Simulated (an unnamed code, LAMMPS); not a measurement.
## Ionic liquid ethylpyridinium methanesulfonate with water at 300 K (87 atoms): cost and accuracy of settings

Aim: see how far forces, energy, pressure and gap of ionic liquid ethylpyridinium methanesulfonate with water at 300 K (87 atoms) move when the settings change, and what each change costs. A setting counts as converged where the r.m.s. difference of forces stays under 1 % of the r.m.s. force.

Program: the unnamed code. Level of theory: Kohn-Sham DFT, PBE+D4, PAW (set soft_2), plane waves. Results are calculated unless marked as measured.

## Step 1: The structure

The cell holds 87 atoms: 24 C, 3 N, 45 H, 3 S and 12 O. Its edges and angles: a = 9.748 Å, b = 9.748 Å, c = 9.748 Å, α = 90.0°, β = 90.0°, γ = 90.0°. 3 ethylpyridinium, 3 methanesulfonate, 3 H2O placed at random, at 1.19 g/cm³; overlaps pushed apart, then 10 ps at 700 K with MMFF94 bonds, angles, torsions, charges and radii (Halgren, J. Comput. Chem. 17, 490 (1996)) in harmonic and 12-6 forms; SPC/E water (Berendsen, Grigera and Straatsma, J. Phys. Chem. 91, 6269 (1987)); charges of ions scaled by 0.8. Snapshot after 30 ps at 300 K and fixed volume.

What the set-up can't give: The network of contacts between molecules at the start is that of the classical potential that made the cell, and needn't be the one that DFT or experiment would give. The density was typed from a rule of thumb and may lie off the real one at this temperature. Only the Γ point is sampled, in a cell whose shortest periodic width is 10 Å.

## Step 2: Making the structure

A classical potential makes the cell.

This step: classical MD, MMFF94 bonds, angles, torsions, charges and radii (Halgren, J. Comput. Chem. 17, 490 (1996)) in harmonic and 12-6 forms; SPC/E water (Berendsen, Grigera and Straatsma, J. Phys. Chem. 91, 6269 (1987)); charges of ions scaled by 0.8 (LAMMPS 22 Jul 2025 - Update 4).

Input file in.lmp:

```
# ionic liquid ethylpyridinium methanesulfonate with water
units real
atom_style full
boundary p p p
bond_style harmonic
angle_style harmonic
dihedral_style opls
improper_style harmonic
special_bonds lj 0 0 0.5 coul 0 0 0.75
read_data data.lmp
neigh_modify delay 0 every 1 check yes one 4000
comm_modify cutoff 12.0
timestep 0.5
thermo_style custom step time temp pe press density
thermo_modify norm yes
# push overlapping molecules apart
pair_style soft 2.6
pair_coeff * * 0.0
variable a equal ramp(1,60)
fix ad all adapt 1 pair soft a * * v_a
velocity all create 700 317929 mom yes dist gaussian
fix lim all nve/limit 0.03
fix lan all langevin 700 700 50 317930 zero yes
thermo 1000
run 3000 post no
unfix ad
pair_style lj/cut/coul/long 8.8
pair_modify mix arithmetic tail yes
pair_coeff 1 1 0.0678 3.3680   # C
pair_coeff 2 2 0.0721 3.1460   # N
pair_coeff 3 3 0.0678 3.5860   # C
pair_coeff 4 4 0.0216 2.5400   # H
pair_coeff 5 5 0.2681 3.4180   # S
pair_coeff 6 6 0.0763 3.0960   # O
# [... 21 lines left out ...]
compute msd all msd com yes
thermo 7500
fix md all nvt temp 300 300 100
run 30000 post no
print "== T300: mean square displacement over the hold $(c_msd[4]:%.2f) A^2"
unfix md
uncompute msd
write_dump all custom T300.dump id type xs ys zs modify sort id
```

Run with:

```sh
$ lmp -in in.lmp -log none -nocite
```

Numbers of over 12 decimals in the logs are rounded to 6 here.

The program printed:

```text
LAMMPS (22 Jul 2025 - Update 4)
Reading data file ...
  orthogonal box = (0 0 0) to (9.74801 9.74801 9.74801)
  87 atoms
  orthogonal box = (0 0 0) to (9.74801 9.74801 9.74801)
  81 bonds
  129 angles
  126 dihedrals
  18 impropers
WARNING: Bond/angle/dihedral extent > half of periodic box length
   Step          Time           Temp          PotEng         Press         Density
         0   0              700            0.45184909    -9209.6607      1.1899999
      1000   500            603.03109      2.1300725      14531.702      1.1899999
      2000   1000           617.23439      1.8719158      17097.811      1.1899999
      3000   1500           611.05544      2.0896603      18781.416      1.1899999
WARNING: Bond/angle/dihedral extent > half of periodic box length
PPPM initialization ...
WARNING: System is not charge neutral, net charge = -0.00024
  G vector (1/distance) = 0.30425454
  grid = 6 6 6
  estimated relative force accuracy = 3.0082298e-05
WARNING: Bond/angle/dihedral extent > half of periodic box length
   Step          Time           Temp          PotEng         Press         Density
      3000   1500           611.05544      0.59343008     18913.325      1.1899999
[... 17 lines left out ...]
WARNING: Bond/angle/dihedral extent > half of periodic box length
   Step          Time           Temp          PotEng         Press         Density
      2000   1000           663.0927      -0.60832029     7273.8691      1.1899999
[... 5 lines left out ...]
WARNING: Bond/angle/dihedral extent > half of periodic box length
WARNING: Bond/angle/dihedral extent > half of periodic box length
   Step          Time           Temp          PotEng         Press         Density
[... 4 lines left out ...]
WARNING: Bond/angle/dihedral extent > half of periodic box length
WARNING: Bond/angle/dihedral extent > half of periodic box length
   Step          Time           Temp          PotEng         Press         Density
[... 2 lines left out ...]
     30000   29000          275.48198     -1.6726982      3131.2426      1.1899999
     37500   36500          306.50137     -1.6688311     -1884.0216      1.1899999
     45000   44000          319.34069     -1.7235298      631.49667      1.1899999
     47000   46000          282.22346     -1.7985134     -3418.7504      1.1899999
WARNING: Bond/angle/dihedral extent > half of periodic box length
== T300: mean square displacement over the hold 5.67 A^2
```

The input also reads data.lmp (atoms, bonds and types; not printed here).

## Step 3: Plane-wave single point

This run is the reference for what follows, at a cutoff of 420 eV.

Input file input.yaml:

```yaml
crystal:
  lattice:
    - [9.74801, 0.0, 0.0]
    - [0.0, 9.74801, 0.0]
    - [0.0, 0.0, 9.74801]
  atoms:
    - { symbol: C, position: [0.62837, 0.72429, 0.63011] }
    - { symbol: C, position: [0.64143, 0.81347, 0.75808] }
    - { symbol: "N", position: [0.68352, 0.95527, 0.71799] }
    - { symbol: C, position: [0.82168, 0.9888, 0.72603] }
    - { symbol: C, position: [0.87183, 0.11507, 0.69452] }
    - { symbol: C, position: [0.77862, 0.20954, 0.64821] }
    - { symbol: C, position: [0.63922, 0.1765, 0.63911] }
    - { symbol: C, position: [0.5922, 0.04855, 0.67925] }
    - { symbol: H, position: [0.57654, 0.78154, 0.5473] }
    - { symbol: H, position: [0.57994, 0.63385, 0.65627] }
    - { symbol: H, position: [0.72458, 0.69362, 0.58439] }
    - { symbol: H, position: [0.54189, 0.82237, 0.81483] }
    - { symbol: H, position: [0.72804, 0.76781, 0.81312] }
    - { symbol: H, position: [0.88936, 0.90763, 0.74525] }
    - { symbol: H, position: [0.98282, 0.1337, 0.68896] }
    - { symbol: H, position: [0.81594, 0.30266, 0.59784] }
    - { symbol: H, position: [0.5679, 0.25186, 0.61329] }
    - { symbol: H, position: [0.48872, 0.01695, 0.67604] }
    - { symbol: C, position: [0.33801, 0.58854, 0.92763] }
    - { symbol: C, position: [0.25971, 0.6532, 0.04818] }
    - { symbol: "N", position: [0.25071, 0.80725, 0.02798] }
    - { symbol: C, position: [0.34446, 0.8899, 0.09158] }
    - { symbol: C, position: [0.34659, 0.02719, 0.06478] }
    - { symbol: C, position: [0.24914, 0.08884, 0.98351] }
    - { symbol: C, position: [0.15516, 0.00454, 0.91733] }
    - { symbol: C, position: [0.16003, 0.86565, 0.93781] }
    - { symbol: H, position: [0.27, 0.58591, 0.83822] }
    - { symbol: H, position: [0.36619, 0.48455, 0.94588] }
    - { symbol: H, position: [0.43657, 0.64263, 0.91222] }
    - { symbol: H, position: [0.1511, 0.61801, 0.05754] }
    - { symbol: H, position: [0.30472, 0.63169, 0.14394] }
    - { symbol: H, position: [0.40256, 0.83835, 0.1702] }
    - { symbol: H, position: [0.42512, 0.08019, 0.12501] }
    - { symbol: H, position: [0.2476, 0.20152, 0.95988] }
    - { symbol: H, position: [0.0744, 0.05567, 0.85944] }
    - { symbol: H, position: [0.09239, 0.7956, 0.88696] }
    - { symbol: C, position: [0.56222, 0.48894, 0.35971] }
    - { symbol: C, position: [0.68827, 0.41264, 0.31256] }
    - { symbol: "N", position: [0.70631, 0.41657, 0.16381] }
    - { symbol: C, position: [0.62652, 0.33978, 0.08443] }
    - { symbol: C, position: [0.63085, 0.34863, 0.94607] }
    - { symbol: C, position: [0.72537, 0.43968, 0.89024] }
    - { symbol: C, position: [0.82163, 0.5022, 0.9746] }
    - { symbol: C, position: [0.81463, 0.48559, 0.11324] }
    - { symbol: H, position: [0.56971, 0.49381, 0.47448] }
    - { symbol: H, position: [0.47047, 0.43944, 0.31778] }
    - { symbol: H, position: [0.56623, 0.59137, 0.32214] }
    - { symbol: H, position: [0.76949, 0.46406, 0.36637] }
    - { symbol: H, position: [0.67758, 0.30616, 0.35538] }
    - { symbol: H, position: [0.559, 0.28162, 0.14372] }
    - { symbol: H, position: [0.54619, 0.30911, 0.88618] }
    - { symbol: H, position: [0.72722, 0.46123, 0.77465] }
    - { symbol: H, position: [0.89898, 0.56845, 0.92953] }
    - { symbol: H, position: [0.89118, 0.52306, 0.19841] }
    - { symbol: C, position: [0.71053, 0.92633, 0.2771] }
    - { symbol: S, position: [0.74558, 0.84251, 0.12073] }
    - { symbol: O, position: [0.73195, 0.9514, 0.01598] }
    - { symbol: O, position: [0.64412, 0.72911, 0.11349] }
    - { symbol: O, position: [0.88499, 0.79457, 0.1383] }
    - { symbol: H, position: [0.74085, 0.85958, 0.36118] }
    - { symbol: H, position: [0.59792, 0.94892, 0.27754] }
    - { symbol: H, position: [0.76676, 0.02182, 0.28684] }
    - { symbol: C, position: [0.03034, 0.15809, 0.35824] }
    - { symbol: S, position: [0.0834, 0.32741, 0.36622] }
    - { symbol: O, position: [0.21966, 0.32901, 0.42853] }
    - { symbol: O, position: [0.97458, 0.37761, 0.45684] }
    - { symbol: O, position: [0.08048, 0.38026, 0.22698] }
    - { symbol: H, position: [0.92036, 0.15911, 0.32791] }
    - { symbol: H, position: [0.04289, 0.10265, 0.45836] }
    - { symbol: H, position: [0.10187, 0.12013, 0.27689] }
    - { symbol: C, position: [0.1648, 0.76947, 0.41659] }
    - { symbol: S, position: [0.24186, 0.84006, 0.55822] }
    - { symbol: O, position: [0.29761, 0.71781, 0.62469] }
    - { symbol: O, position: [0.13004, 0.90855, 0.6233] }
    - { symbol: O, position: [0.34611, 0.92608, 0.49952] }
    - { symbol: H, position: [0.10469, 0.67894, 0.45502] }
    - { symbol: H, position: [0.2501, 0.72535, 0.35378] }
    - { symbol: H, position: [0.09147, 0.83851, 0.37358] }
    - { symbol: O, position: [0.4343, 0.15688, 0.3815] }
    - { symbol: H, position: [0.40017, 0.06714, 0.41762] }
    - { symbol: H, position: [0.36051, 0.22759, 0.39032] }
    - { symbol: O, position: [0.05011, 0.47497, 0.70343] }
    - { symbol: H, position: [0.14729, 0.44254, 0.70868] }
    - { symbol: H, position: [0.00974, 0.44754, 0.61319] }
    - { symbol: O, position: [0.35502, 0.43413, 0.63239] }
    - { symbol: H, position: [0.29668, 0.38953, 0.56075] }
    - { symbol: H, position: [0.34656, 0.53608, 0.62477] }
kpoints:
  mp_grid: { grid: [1, 1, 1] }
hamiltonian:
  xc: pbe
  dispersion: d4
scf:
  occupations: { method: fixed }
output:
  forces: true
  stress: true
  populations: true
  dos:
    method: { smearing: { sigma: 0.1 } }
    de: 0.1
    projected: { site_lists: { C: [C], H: [H], "N": ["N"], O: [O], S: [S] } }
  eigenvalues: true
  write_density: true
  write_potential: true
  volumetric_format: npy
  elf: true
```

Run with:

```sh
$ dft run input.yaml --threads 4 --pin off --max-ram 8192MiB --backend cpu --events-out ev --progress --plain --runs-dir out
```

The program printed:

```text
Engine: dft, x86_64-unknown-linux-gnu
Pseudopotentials: kind: paw
Pseudopotential: C, paw, valence charge 4, recommended cutoff 420 eV (normal), C.paw
Pseudopotential: N, paw, valence charge 5, recommended cutoff 420 eV (normal), N.paw
Pseudopotential: H, paw, valence charge 1, recommended cutoff 420 eV (normal), H.paw
Pseudopotential: S, paw, valence charge 6, recommended cutoff 420 eV (normal), S.paw
Pseudopotential: O, paw, valence charge 6, recommended cutoff 420 eV (normal), O.paw
Functional definition: PBE
  parameter kappa = 0.804
  parameter beta = 0.066725
  exchange = pbe_x(kappa = kappa, mu = beta*pi^2/3)
  correlation = pbe_c(beta = beta)
Crystal: 87 atoms, lattice volume = 926.292 Å³
Basis set: ecut = 420 eV, 18037 PW (Γ), exchange–correlation on 144×144×144 points (8 copies of the dense FFT grid, shifted against one another)
Bands: 210, of which v1, the nominal top of the filled ones, is band 123 counted from 1 (122 counted from 0)
Symmetry: 1 space group operations
Space group: P1 (ITA 1), of the structure as read, at distance tolerance 9.7e-5 Å
k-points: 1
Non-local potential: C, projectors of the file, l = 0: 2, l = 1: 2, l = 2: 1
Non-local potential: N, projectors of the file, l = 0: 2, l = 1: 2, l = 2: 1
Non-local potential: H, projectors of the file, l = 0: 2, l = 1: 1
Non-local potential: S, projectors of the file, l = 0: 2, l = 1: 2, l = 2: 2
Non-local potential: O, projectors of the file, l = 0: 2, l = 1: 2, l = 2: 1
PAW form: soft (Blöchl's): semilocal exchange-correlation on the pseudo side does not see the compensation charge
PAW one-centre angular grid: C, 110 points (default); XC on 64 Gauss nodes
PAW one-centre angular grid: N, 110 points (default); XC on 64 Gauss nodes
PAW one-centre angular grid: H, 110 points (default); XC on 64 Gauss nodes
PAW one-centre angular grid: S, 110 points (default); XC on 64 Gauss nodes
PAW one-centre angular grid: O, 110 points (default); XC on 64 Gauss nodes
Initial density: superposition of atomic densities (neutral atoms: chi_scale 0, normalization atom), corrected by the library's trained network
Initial wavefunctions: pseudopotential atomic-orbital guess
Functional: x = pbe(κ = 0.804, μ = 0.219515), c = pbe(β = 0.066725)
SCF iter   1: F=—  HF=-17407.816072 eV  |F-HF|=—  |Δ(HF+E_count)|=         —  Δρ=6.10e-3  dr2=7.98e-1  ethr=1.77e-3  ⟨swp⟩=4.0  Hψ=794  notcnv=0  defer=85
preconditioner: auto → Resta (q_TF=auto, 2.187 Å⁻¹)  ε∞=2.5  [insulator: Δε(μ)=2.505 eV  Ē_g=15.690 eV  n_scr=170 (ndim 8)  ℏωp=18.9 eV  f_vac=0.228  ε∞_Penn≈2.5]
SCF iter   2: F=—  HF=-17407.566023 eV  |F-HF|=—  |Δ(HF+E_count)|=   2.50e-1  Δρ=3.06e-3  dr2=1.55e-1  ethr=3.24e-4  ⟨swp⟩=3.0  Hψ=337  notcnv=0  defer=85
SCF iter   3: F=—  HF=-17407.522619 eV  |F-HF|=—  |Δ(HF+E_count)|=   4.34e-2  Δρ=1.47e-3  dr2=3.57e-2  ethr=6.32e-5  ⟨swp⟩=2.0  Hψ=234  notcnv=0  defer=85
SCF iter   4: F=—  HF=-17407.511596 eV  |F-HF|=—  |Δ(HF+E_count)|=   1.10e-2  Δρ=6.89e-4  dr2=5.23e-3  ethr=1.45e-5  ⟨swp⟩=2.0  Hψ=359  notcnv=0  defer=85
SCF iter   5: F=—  HF=-17407.510605 eV  |F-HF|=—  |Δ(HF+E_count)|=   9.90e-4  Δρ=2.96e-4  dr2=8.27e-4  ethr=2.12e-6  ⟨swp⟩=2.0  Hψ=254  notcnv=0  defer=85
SCF iter   6: F=—  HF=-17407.510581 eV  |F-HF|=—  |Δ(HF+E_count)|=   2.45e-5  Δρ=1.27e-4  dr2=1.47e-4  ethr=3.36e-7  ⟨swp⟩=2.0  Hψ=251  notcnv=0  defer=81
SCF iter   7: F=—  HF=-17407.510624 eV  |F-HF|=—  |Δ(HF+E_count)|=   4.29e-5  Δρ=4.30e-5  dr2=1.67e-5  ethr=5.97e-8  ⟨swp⟩=2.0  Hψ=250  notcnv=0  defer=81
SCF iter   8: F=—  HF=-17407.511491 eV  |F-HF|=—  |Δ(HF+E_count)|=   8.67e-4  Δρ=1.75e-5  dr2=2.49e-6  ethr=6.81e-9  ⟨swp⟩=2.0  Hψ=252  notcnv=0  defer=81
SCF iter   9: F=—  HF=-17407.511492 eV  |F-HF|=—  |Δ(HF+E_count)|=   8.35e-7  Δρ=6.45e-6  dr2=3.66e-7  ethr=1.01e-9  ⟨swp⟩=2.0  Hψ=250  notcnv=0  defer=81
SCF iter  10: F=-17407.511492 eV  HF=-17407.511492 eV  |F-HF|=3.30e-9  |Δ(HF+E_count)|=   9.70e-8  Δρ=2.50e-6  dr2=5.24e-8  ethr=4.07e-11  ⟨swp⟩=22.0  Hψ=2065  notcnv=0
SCF 1 converged in 10 iterations: F = -17407.511492 eV  dr2 = 5.24e-8
  greatest PAW one-centre occupation: 0.878 electrons in one spin orbital (limit 2), on the O atom at site 73 (counted from 0), in its partial waves of l = 0
WARN: The input density's exchange-correlation potential varies sharply where the density is thin. Do not read a vacuum level from v_tot or v_xc, or from such a field of the output density. On a cell that repeats whose density bears no net charge and no dipole along the vacuum's axis use v_es (v_loc + v_h of the components); [...]
SCF converged after 10 iterations
Free energy (F): -17407.511492 eV
Harris-Foulkes:  -17407.511492 eV  (|F-HF|=3.30e-9)
Internal energy: -17407.511492 eV  (E = F + TS)
E sigma→0 (E₀):  -17407.511492 eV
Fermi energy:    0.125717 eV
--- Per-component energies (eV) ---
  E_band       = -1899.345971
  E_kinetic    = 5673.344967
  E_local      = -17739.254944  (includes V_loc(G=0)·N_el)
  E_nonlocal   = 1529.626553
  E_hartree    = 6456.453309
  E_xc         = -2913.356666
  E_vxc        = -3567.864117  (∫ρ·V_xc dr)
  E_paw        = -6499.258428  (= ΣΔE_a)
  E_vpaw       = -708.078105  (= ΣTr[D̂ρ^β])
  E_aug_tail   = -0.030032  (compensation charges beyond the density's cutoff)
  E_ewald      = -3910.160425
  E_disp       = -4.875826  (pairwise vdW)
  E_smearing   = -0.000000  (= −TS)
  E_closure    = -0.000000  (closes the sum)
  Σ components = -17407.511492   (vs F -17407.511492, Δ=0.00e0)
--- Forces (eV/Å), atoms counted from 1 ---
  atom   1  C      0.42696935     2.34425235    -1.05451224
  atom   2  C      0.17784271    -0.03029035    -0.88259189
  atom   3  N      2.05015602    -0.41743166     0.82992467
  atom   4  C     -1.62903127    -0.54376160    -0.13385176
  atom   5  C      0.51853473     0.00197722    -0.42253265
  atom   6  C     -0.79706395     0.85001959    -1.18561357
  atom   7  C      1.00904104    -0.56522578     0.92078793
  atom   8  C      0.94818580     0.74779477    -0.11987621
  atom   9  H     -0.44830360    -0.44442402     0.26761817
  atom  10  H     -1.55370497    -1.89948231     0.42179835
  atom  11  H      0.93278129     0.09701728     0.13438244
  atom  12  H      0.94690800    -0.20424197    -0.18202137
  atom  13  H     -0.48789724     0.43474049     0.83102197
  atom  14  H      0.76105746    -1.27516312     0.53545311
[...]
atom  86  H      0.42527413     0.75678820     0.24174888
  atom  87  H     -0.28320305    -0.91486244    -0.27762818
  max |Σ_I F_I| component: 6.55e-5 eV/Å
--- Stress (GPa, compression-positive) ---
        1.584797       0.105249       0.287280
        0.105249       2.428382       0.325686
        0.287279       0.325686       1.834254
  P = ⅓ Tr σ = 1.9491 GPa (19.491 kbar)
--- Band table (eV) ---
  k-point 0: bands = ["-22.6850", "-22.5134", "-21.7565", "-20.8828", [... 194 levels ...], "10.8217", "10.8756", "10.9173", "10.9657", "11.0251", "11.0582", "11.1372", "11.2433", "11.2957", "11.3236", "11.3957", "11.5039"]
--- Löwdin populations: 87 sites ---
  site symbol       q [e]
     0      C      4.4753
     1      C      4.1338
     2      N      4.8917
[...]
86      H      0.6187
  spilling = 0.016910 (of n_electrons = 246.000000)
```

Wall time 4.9 s (4 threads of Intel Xeon 6975P-C (Granite Rapids), shared host); peak memory 1.1 GiB; 17 s of CPU time.

In the SCF lines HF is the Harris–Foulkes energy and dr2 the Hartree energy of the density residual, in eV; the loop may stop once dr2 is under the threshold and the program's other checks hold. Hψ counts applications of the Hamiltonian.

The program notes that the exchange-correlation potential is rough where the density is thin.

Read from the output:

```
free energy                                      : -17407.5115 eV
free energy per atom                             : -200.0863 eV/atom
SCF cycles                                       : 10
pressure                                         : 1.949 GPa
r.m.s. force component                           : 0.8283 eV/Å
longest force                                    : 3.227 eV/Å
Fermi energy                                     : 0.1257 eV
gap (highest filled to lowest empty level) : 1.957 eV
spilling of the projection                       : 0.01691
```

The r.m.s. force component of 0.83 eV/Å and the pressure of 1.9 GPa set the scale for the differences below.

(Part 1 of 4 ends here.)

[Logs are printed without paths, hosts, clocks, repeated set-up lines and the standing remarks that a program may print on its own settings, such as how far it seeks lower states.]

[Hosts, paths, dates, database ids (printed as entryN), source tags and the programs' standing remarks are cut or masked in the printed files.]

[The MMFF94 radii named for the starting cell were scaled by 0.96; in molecules described by MMFF94, hydrogen bound to N, O or S took a small fixed 12-6 site in their place.]
